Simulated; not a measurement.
# Charge state +1 of H_i (antibonding, by P) in GaP (F-43m), part 2 of 2

One charge state (+1) of a hydrogen interstitial in GaP (F-43m), run in a cell of 54 host atoms with 1 H put in.

Plane-wave PAW DFT, r2SCAN and HSE06; relaxation and single points of a defect supercell at fixed charge in a uniform background.

So far: The starting structure; Geometry, r2SCAN.

## (3) Levels and charges at this geometry

Level of this step: plane-wave PAW DFT, r2SCAN; single point of a supercell at fixed charge in a uniform background; PAW set soft_1.

This run also reports how far each state near the gap is spread.

The input, qp1.semi/input.yaml:

```yaml
crystal:
  checkpoint: "../qp1.relax.run"
  host: checkpoint
total_charge: 1
basis:
  ecutwfc: 500
  xc_grid: 2
hamiltonian:
  xc: r2scan
  pseudopotentials: { kind: paw, paw: { folder: soft_1 } }
kpoints:
  mp_grid: { grid: [2, 2, 2], shift: [0.5, 0.5, 0.5] }
scf:
  occupations: { method: fixed }
  max_iter: 100
output:
  forces: true
  charged_corrections:
    epsilon: 10.68
    static_epsilon: 12.72
    defect_position: [0.532852, 0.532852, 0.199519]
  eigenvalues: true
  eigenstates: { localisation: true }
checkpoint:
  read: "../qp1.relax.run"
  write: "../qp1.semi.run"
  compress: false
  write_wavefunctions: false
  write_every: 100000
```

The run is started by

```bash
$ dft run input.yaml --threads 32 --pin off --max-ram 84787MiB --backend cuda --events-out ev --progress --plain --runs-dir out --max-vram 78GiB
```

Numbers of over 12 decimals in the logs are rounded to 6 here.

Output:

```text
[...]
crystal.checkpoint: the structure is that of <dir>, a `relax` run, at its step 12: its result, under r2scan at a charge of 1 e; 55 atoms read, 0 with a starting moment; crystal.structure_sha256 for this input is
[...]
device memory: the entry about to start is reckoned to put 14.6 GiB on a device that reports 164.2 GiB free (of which the cap on the GPU budget leaves the run 78.0 GiB)
GPU FFT provider: cuFFT
GPU libraries: cuBLAS 13.8.1, cuFFT 12.4.0, cuSOLVER 12.3.2
GPU matrix products: emulated (plane waves: as basis.precision tells), large ones in fixed point in workspaces of 1.00 GiB
Crystal: 55 atoms, lattice volume = 1093.658 Å³
Basis set: ecut = 500 eV, 27725 PW (Γ), exchange–correlation on 180×180×180 points (8 copies of the dense FFT grid, shifted against one another)
Bands: 298, of which v1, the nominal top of the filled ones, is band 243 counted from 1 (242 counted from 0)
Symmetry: 1 space group operations
[...]
k-points: 4 of 8 (time reversal used)
[...]
Stability of the state it starts from, as read at its close in the unpolarized treatment: not read negative (Ritz values of 1 − χ₀K, real part plus size of imaginary part, from 1.0 to 1.6, by its mixing steps under no symmetry)
[...]
GPU buffer pool allocated for 729000 grid points (all kernels)
GPU transforms: local potential and band sums: pruned to the plane-wave sphere, on 90×90×90
[...]
SCF iter   1: F=—  HF=-122885.520511 eV  |Δ(HF+E_count)|=         —  Δρ=1.64e-6  dr2=3.24e-8  dr2_τ=6.08e-10  Hψ=2932
[...]
SCF iter   2: F=-122885.520511 eV  HF=-122885.520511 eV  |Δ(HF+E_count)|=   1.88e-8  Δρ=1.08e-6  dr2=1.46e-8  dr2_τ=2.12e-10  Hψ=3147
SCF 1 converged in 2 iterations: F = -122885.520511 eV  dr2 = 1.46e-8
[...]
SCF converged after 2 iterations
Free energy (F): -122885.520511 eV
[...]
Internal energy: -122885.520511 eV  (E = F + TS)
E sigma→0 (E₀):  -122885.520511 eV
Fermi energy:    6.750228 eV
[...]
--- Forces (eV/Å), atoms counted from 1 ---
  atom   1  Ga     0.00065015     0.00085704    -0.00070153
  atom   2  P     -0.00112081    -0.00075836     0.00069504
  [... 4 atoms left out ...]
  [... 49 more lines of this table ...]
  max |Σ_I F_I| component: 8.24e-4 eV/Å
--- Charged-cell corrections in eV (Makov–Payne, q = +1.000 e, ε = 10.680 of the electrons, 12.720 with the ions) ---
[...]
E_corr1          = +0.188986  (monopole, q²α_M/2εL)
  F Makov-Payne    = n/a  (the rows are of the electrons' constant alone; dft place-levels tells what screens the charge)
[...]
--- Band table (eV) ---
[...]
```

The job ended after 3.2 s (1 × NVIDIA GB200 with 32 threads of Arm Neoverse V2, shared host; peak memory 2 GiB; 27 s of CPU time).

States next to the filling edge at the first k-point, on the run's own zero (eigenstates.tsv). The participation number counts the atoms that a state is spread over, of 55; bands count from 0.

| spin | band | energy (eV) | occupation | participation | largest share on | share |
| --- | --- | --- | --- | --- | --- | --- |
| both | 237 | 5.958 | 2.00 | 40.7 | P28 | 0.04 |
| both | 238 | 5.993 | 2.00 | 45.0 | P16 | 0.03 |
| both | 239 | 6.173 | 2.00 | 44.2 | P52 | 0.04 |
| both | 240 | 6.176 | 2.00 | 45.1 | P36 | 0.03 |
| both | 241 | 6.727 | 2.00 | 40.9 | P16 | 0.04 |
| both | 242 | 6.750 | 2.00 | 42.1 | P18 | 0.03 |
| both | 243 | 8.409 | 0.00 | 12.1 | Ga45 | 0.19 |
| both | 244 | 8.949 | 0.00 | 34.5 | Ga45 | 0.07 |
| both | 245 | 9.021 | 0.00 | 48.3 | Ga17 | 0.04 |
| both | 246 | 9.093 | 0.00 | 53.2 | P52 | 0.02 |
| both | 247 | 9.147 | 0.00 | 48.5 | Ga7 | 0.03 |

Under r2SCAN at the first k-point of a 2×2×2 shifted mesh, the highest filled state is spread over 42 of 55 atoms, and the lowest empty one, 1.66 eV above it, is spread over 12 of 55 atoms.

## (4) Single point on the relaxed structure, HSE06

Exact exchange opens the gap and lessens the self-interaction that spreads bound carriers; this run is a single point, since a relaxation would cost many times more. This run also reports how far each state near the gap is spread.

qp1.hybm/input.yaml, as its differences from qp1.semi/input.yaml of step 3:

```diff
@@ -5,6 +5,6 @@
 basis:
-  ecutwfc: 500
+  ecutwfc: 420
   xc_grid: 2
 hamiltonian:
-  xc: r2scan
+  xc: hse06
   pseudopotentials: { kind: paw, paw: { folder: soft_1 } }
@@ -24,4 +24,3 @@
 checkpoint:
-  read: "../qp1.relax.run"
-  write: "../qp1.semi.run"
+  write: "../qp1.hybm.run"
   compress: false
```

Output:

```text
[...]
davidson cushion auto → on  (no smearing: the cushion is to keep the highest requested band from converging to the state above it; pin scf.eigensolver.cushion to override)
[...]
Crystal: 55 atoms, lattice volume = 1093.658 Å³
Basis set: ecut = 420 eV, 21331 PW (Γ), exchange–correlation on 160×160×160 points (8 copies of the dense FFT grid, shifted against one another)
Bands: 298, of which v1, the nominal top of the filled ones, is band 243 counted from 1 (242 counted from 0)
Symmetry: 1 space group operations
[...]
k-points: 4 of 8 (time reversal used)
[...]
SCF iter   1: F=—  HF=-122593.473977 eV  |Δ(HF+E_count)|=         —  Δρ=4.84e-2  dr2=1.94e1  Hψ=3729
[...]
SCF iter   2: F=—  HF=-122590.649541 eV  |Δ(HF+E_count)|=    2.82e0  Δρ=2.34e-2  dr2=3.90e0  Hψ=3645
[...]
SCF 3 converged in 6 iterations: F = -122618.810885 eV  dr2 = 1.41e-8
[...]
hybrid outer 2: dexx = +2.628e-5 eV, tail = 6.39e-7 eV, Δε = 2.47e-3 eV (about 7.39e-5 eV left of the loop's levels), ΔF = 4.87e-3 eV/Å (tail 8.56e-4)
hybrid SCF converged: 2 outer / 14 inner (+8 warm-up), last move |dexx| = 2.63e-5 eV, tail = 6.39e-7 eV
Stability not checked: this state was not tested for a lower state beside it, because the functional holds exact exchange (a hybrid, or Hartree-Fock), whose exchange loop this test does not read (fock_operator; see scf.lower_state_search)
Free energy (F): -122618.810879 eV
[...]
Internal energy: -122618.810879 eV  (E = F + TS)
E sigma→0 (E₀):  -122618.810879 eV
Fermi energy:    6.497762 eV
[...]
--- Forces (eV/Å), atoms counted from 1 ---
  atom   1  Ga     0.00055020     0.00191686    -0.00062300
  atom   2  P     -0.00076066    -0.00144214     0.00024960
  [... 4 atoms left out ...]
  [... 49 more lines of this table ...]
  max |Σ_I F_I| component: 1.67e-4 eV/Å
[...]
E_corr1          = +0.188986  (monopole, q²α_M/2εL)
[...]
--- Band table (eV) ---
[...]
```

The job ended after 21 s (1 × NVIDIA GB200 with 32 threads; peak memory 4.1 GiB; 1.7 min of CPU time).

Under HSE06 at a 2×2×2 shifted mesh the largest force component on this structure is 0.10 eV/Å.

Under HSE06 at the first k-point of a 2×2×2 shifted mesh, the highest filled state is spread over 42 of 55 atoms, and the lowest empty one, 2.12 eV above it, is spread over 13 of 55 atoms.

From the caveats of place-levels on the HSE06 run of this state at a 2×2×2 shifted mesh, each cut to its opening words:

- charge +1: how wide its charge is, is not read beside other atoms or cores, and a band state would take no correction
- charge +1: its displacements don't fall off away from the defect: farther atoms stand 0.011 Å off the host's places

## (5) Outcome

```json
{"charge": "+1", "total moment": "none, the run has no spin polarisation", "energy gained in the first finished relaxation of this state as set up": "1.88 eV, from the start as set up", "largest displacement from the places given at the start (r2SCAN)": "1.41 Å", "neighbours of H55 (r2SCAN)": "P 1.42, Ga 1.85, Ga 2.98, Ga 2.99, Ga 3.02, P 3.09, P 3.11, P 3.13 Å", "correction by place-levels, image charge and alignment (HSE06)": "0.17 eV", "highest filled state at the first k-point (r2SCAN, 2×2×2 shifted mesh)": "spread over 42 of 55 atoms", "lowest empty state at the first k-point (r2SCAN, 2×2×2 shifted mesh)": "1.66 eV above it, spread over 12 of 55 atoms", "highest filled state at the first k-point (HSE06, 2×2×2 shifted mesh)": "spread over 42 of 55 atoms", "lowest empty state at the first k-point (HSE06, 2×2×2 shifted mesh)": "2.12 eV above it, spread over 13 of 55 atoms"}
```

At charge +1 the cell relaxes by 1.88 eV from its start (a figure that depends in part on that start) in its first finished relaxation; after the last one (r2SCAN) atoms stand up to 1.41 Å from the places given at the start; at the first k-point (r2SCAN, 2×2×2 shifted mesh) the highest filled state is spread over 42 of 55 atoms and the lowest empty one lies 1.66 eV above it. place-levels (HSE06) holds charge +1 at 0 μB, and puts (+1/0) at 1.61 eV above the valence top, with a gap of 2.29 eV. The energy fell by 1.881 eV from the randomly displaced start; against the sites as typed, H55 ends farthest off, by 1.41 Å, once the mean shift is taken out. H55 ends 1.41 Å from where it was put, so the defect's name tells the start alone. Limits (r2SCAN results): r2SCAN makes the gap too small and tends to spread out bound carriers.

[Logs are printed without paths, hosts, clocks, repeated set-up lines and the standing remarks that a program may print on its own settings, such as how far it seeks lower states.]

[Hosts, paths, dates, database ids (printed as entryN), source tags and the programs' standing remarks are cut or masked in the printed files.]

[A defect's name tells the site on which it was built; relaxed atoms can leave that site.]

[For some hosts the program warned that the k-mesh of the response run may be too coarse for force constants and the static dielectric constant; such warnings are not shown here.]
